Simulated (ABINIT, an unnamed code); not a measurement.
# A GW chain in ABINIT: BaS (Fm-3m), part 3 of 3

Aim: the G0W0 gap of BaS (Fm-3m) on LDA, step by step.

ABINIT 10.8.3.22 (patched build); LDA and many-body steps on it, plane waves. Known limits of the many-body steps: not at the basis limit; no spin-orbit coupling.

So far. Step 4 (Empty states on the mesh, 4×4×4 mesh, 123 bands): On this mesh the gap is 1.948 eV. Step 5 (Screening, 4×4×4 mesh, 113 bands, screening to 176.9 eV): Local fields lower ε∞ by 15 %.

### 6. Self-energy, 4×4×4 mesh, 113 bands, screening to 176.9 eV

The self-energy is evaluated for the states that the input lists, and the levels follow from it, in one-shot runs by the linearised quasiparticle equation.

This step: G0W0 on LDA, plane waves, norm-conserving pseudopotentials.

The input, run.abi:

```
acell 3*1.0 Angstrom
rprim 
  0.000000000000 3.193750000000 3.193750000000
  3.193750000000 0.000000000000 3.193750000000
  3.193750000000 3.193750000000 0.000000000000
ntypat 2
znucl 56 16
natom 2
typat 1 2
xred 
  0.000000000000 0.000000000000 0.000000000000
  0.500000000000 0.500000000000 0.500000000000
pp_dirpath "pseudos"
pseudos "Ba.upf, S.upf"
ecut 21
ngkpt 4 4 4
nshiftk 1
shiftk 0 0 0
kptopt 1
chksymbreak 0
istwfk *1
occopt 1
irdwfk 1
optdriver 4
nband 113
gwcalctyp 0
ecutsigx 21
symsigma 1
nkptgw 2
kptgw 
  0.0000000000 0.0000000000 0.0000000000
  0.5000000000 0.5000000000 0.0000000000
bdgw 
  6 12
  7 10
ecuteps 6.5
irdscr 1
ppmodel 1
indata_prefix "in"
outdata_prefix "out"
tmpdata_prefix "tmp"
```

Command:

```
$ abinit run.abi > log
```

Numbers of over 12 decimals in the logs are rounded to 6 here.

The log of the run:

```text
.Version 10.8.3.22 of ABINIT. v10.8.2 released Aug 2026.

 Symmetries : space group Fm -3 m (#225); Bravais cF (face-center cubic)
[... echo of the input left out ...]
== DATASET  1 ==================================================================
-   mpi_nproc: 1, omp_nthreads: -1 (-1 if OMP is not activated)

--- !DatasetInfo
iteration_state: {dtset: 1, }
dimensions: {natom: 2, nkpt: 8, mband: 113, nsppol: 1, nspinor: 1, nspden: 1, mpw: 2085, }
cutoff_energies: {ecut:  21.0, pawecutdg:  -1.0, }
electrons: {nelect:   1.60000000E+01, charge:   0.00000000E+00, occopt:   1.00000000E+00, tsmear:   1.00000000E-02, }

 SIGMA: Calculation of the GW corrections

 Based on a program developped by R.W. Godby, V. Olevano, G. Onida, and L. Reining.
 Incorporated in ABINIT by V. Olevano, G.-M. Rignanese, and M. Torrent.
.Using double precision arithmetic ; gwpc =  8

[... cell and pseudopotentials left out ...]
--------------------------------------------------------------------------------

 ==== K-mesh for the wavefunctions ====
 Number of points in the irreducible wedge :     8
[... list of points left out ...]
 Together with 48 symmetry operations and time-reversal symmetry
 yields    64 points in the full Brillouin Zone.

 ==== Q-mesh for screening function ====
 Number of points in the irreducible wedge :     8
[... list of points left out ...]
 Together with 48 symmetry operations and time-reversal symmetry
 yields    64 points in the full Brillouin Zone.

 vcoul_init : cutoff-mode = AUXILIARY_FUNCTION
 q-points for optical limit:   1
     1)      0.000010    0.000020    0.000030
 setmesh: FFT mesh size selected  =    36x   36x   36
          total number of points  =        46656

 Number of electrons calculated from density =   16.0000; Expected =   16.0000
 average of density, n =  0.036391
 r_s =    1.8720
 omega_plasma =   18.4014 [eV]

 === KS Band Gaps ===
  >>>> For spin  1
   Minimum direct gap =   2.0788 [eV], located at k-point      :   0.5000  0.5000  0.0000
   Fundamental gap    =   1.9480 [eV], Top of valence bands at :   0.0000  0.0000  0.0000
                                       Bottom of conduction at :   0.5000  0.5000  0.0000
 SIGMA fundamental parameters:
 PLASMON POLE MODEL  1
 number of plane-waves for SigmaX                 2085
 number of plane-waves for SigmaC and W            331
 number of plane-waves for wavefunctions          2085
 number of bands                                   113
 number of independent spin polarizations            1
 number of spinorial components                      1
 number of k-points in IBZ                           8
 number of q-points in IBZ                           8
 number of symmetry operations                      48
 number of k-points in BZ                           64
 number of q-points in BZ                           64
 number of frequencies for dSigma/dE                 9
 frequency step for dSigma/dE [eV]                0.25
 number of omega for Sigma on real axis              0
 max omega for Sigma on real axis  [eV]           0.00
 zcut for avoiding poles [eV]                     0.10

 EPSILON^-1 parameters (SCR file):
 dimension of the eps^-1 matrix on file            331
 dimension of the eps^-1 matrix used               331
 number of plane-waves for wavefunctions          2085
 number of bands                                   113
 number of q-points in IBZ                           8
 number of frequencies                               2
 number of real frequencies                          1
 number of imag frequencies                          1

 matrix elements of self-energy operator (all in [eV])

 Perturbative Calculation

--- !SelfEnergy_ee
iteration_state: {dtset: 1, }
kpoint     : [   0.000,    0.000,    0.000, ]
spin       : 1
KS_gap     :    3.322
QP_gap     :    4.848
Delta_QP_KS:    1.526
data: !SigmaeeData |
     Band     E0 <VxcDFT>   SigX SigC(E0)      Z dSigC/dE  Sig(E)    E-E0       E
        6   3.496 -12.514 -15.654   1.885   0.769  -0.300 -13.479  -0.965   2.532
        7   3.496 -12.514 -15.654   1.885   0.769  -0.300 -13.479  -0.965   2.532
        8   3.496 -12.514 -15.654   1.885   0.769  -0.300 -13.479  -0.965   2.532
        9   6.819  -8.443  -4.101  -3.656   0.818  -0.223  -7.882   0.561   7.379
       10   7.243  -9.197  -4.489  -3.739   0.817  -0.224  -8.405   0.792   8.035
       11   7.243  -9.197  -4.489  -3.739   0.817  -0.224  -8.405   0.792   8.035
       12   7.243  -9.197  -4.489  -3.739   0.817  -0.224  -8.405   0.792   8.035

--- !SelfEnergy_ee
iteration_state: {dtset: 1, }
kpoint     : [   0.500,    0.500,    0.000, ]
spin       : 1
KS_gap     :    2.079
QP_gap     :    3.678
Delta_QP_KS:    1.600
data: !SigmaeeData |
     Band     E0 <VxcDFT>   SigX SigC(E0)      Z dSigC/dE  Sig(E)    E-E0       E
        7   3.366 -12.450 -15.646   1.926   0.770  -0.299 -13.427  -0.977   2.389
        8   3.366 -12.450 -15.646   1.926   0.770  -0.299 -13.427  -0.977   2.389
        9   5.444  -8.311  -4.177  -3.376   0.822  -0.217  -7.688   0.623   6.067
       10   9.358 -10.044  -4.958  -4.067   0.810  -0.235  -9.219   0.826  10.183

== END DATASET(S) ==============================================================
================================================================================

 -outvars: echo values of variables after computation  --------
           etotal      0.0000000000E+00
            nband         113
             nkpt           8
          spgroup         225
 [... the other variables as echoed above ...]

 Calculation completed.
```

This step gave:

```
G0W0 gap on the points computed              : 3.535 eV
starting gap on the mesh                     : 1.948 eV
k of the valence top                         : 0, 0, 0
k of the conduction bottom                   : 0.5, 0.5, 0
Z at the valence top                         : 0.769
Z at the conduction bottom                   : 0.822
least direct G0W0 gap on the computed points : 3.678 eV
```

The gap on the mesh goes from 1.95 eV to 3.54 eV, a correction of +1.59 eV.

Limits: finite bands, cutoff and mesh; no spin-orbit coupling. v1 is the top filled band, c1 the lowest empty one. The levels before and after the correction (eV, zero at the valence-band top of each column):

```
           conduction bottom  valence top
Kohn-Sham               1.95         0.00
     G0W0               3.54         0.00
```

```
                       level  energy (eV)
Kohn-Sham            Γ v3-v1        0.000
Kohn-Sham               Γ c1        3.322
Kohn-Sham            Γ c2-c4        3.747
Kohn-Sham  (0.5 0.5 0) v2-v1       -0.131
Kohn-Sham     (0.5 0.5 0) c1        1.948
Kohn-Sham     (0.5 0.5 0) c2        5.861
     G0W0            Γ v3-v1        0.000
     G0W0               Γ c1        4.847
     G0W0            Γ c2-c4        5.503
     G0W0  (0.5 0.5 0) v2-v1       -0.143
     G0W0     (0.5 0.5 0) c1        3.535
     G0W0     (0.5 0.5 0) c2        7.651
```

### 8. What came out

```
LDA gap              : 1.95 eV, indirect
G0W0 gap on the mesh : 3.54 eV
GW settings          : 4×4×4 mesh, 113 bands, screening to 176.9 eV, Godby-Needs plasmon pole
known limits         : not at the basis limit; no spin-orbit coupling
```

In words: G0W0 moves the gap on the mesh from 1.95 eV to 3.54 eV (+1.59 eV), with Z of 0.77 and 0.82 at the edges. Local fields lower the RPA ε∞ on this mesh from 6.00 to 5.11. Only 2 of the mesh's irreducible points were corrected, so a valley elsewhere could overtake. Bands and cutoff are finite, so the gap is not at the basis limit. The miss can reach some tenths of an eV and take either sign; the mesh is an error of its own. In the G0W0 run levels were corrected at 2 k points alone, so a gap called «on the mesh» is the least over those, and an edge elsewhere would be missed. The many-body steps are scalar-relativistic: spin-orbit coupling is not in them.

[Paths, hosts, dates, memory and timing lines, banners, echoed tables and standing remarks are left out of the program output.]

[Logs are printed without paths, hosts, clocks, repeated set-up lines and the standing remarks that a program may print on its own settings, such as how far it seeks lower states.]

[Runs of the session that timed out or met a known fault of the program may be left out.]

[Hosts, paths, dates, database ids (printed as entryN), source tags and the programs' standing remarks are cut or masked in the printed files.]

[G0W0 gaps are taken among the corrected bands and points alone; a level outside them can change the order at an edge.]

[Where the unnamed code stands beside ABINIT at settings called matched, ABINIT's density can come from a denser mesh and the files from another edition; pairs whose starting gaps differed by over 0.03 eV were left out, so agreement reads better than it is.]
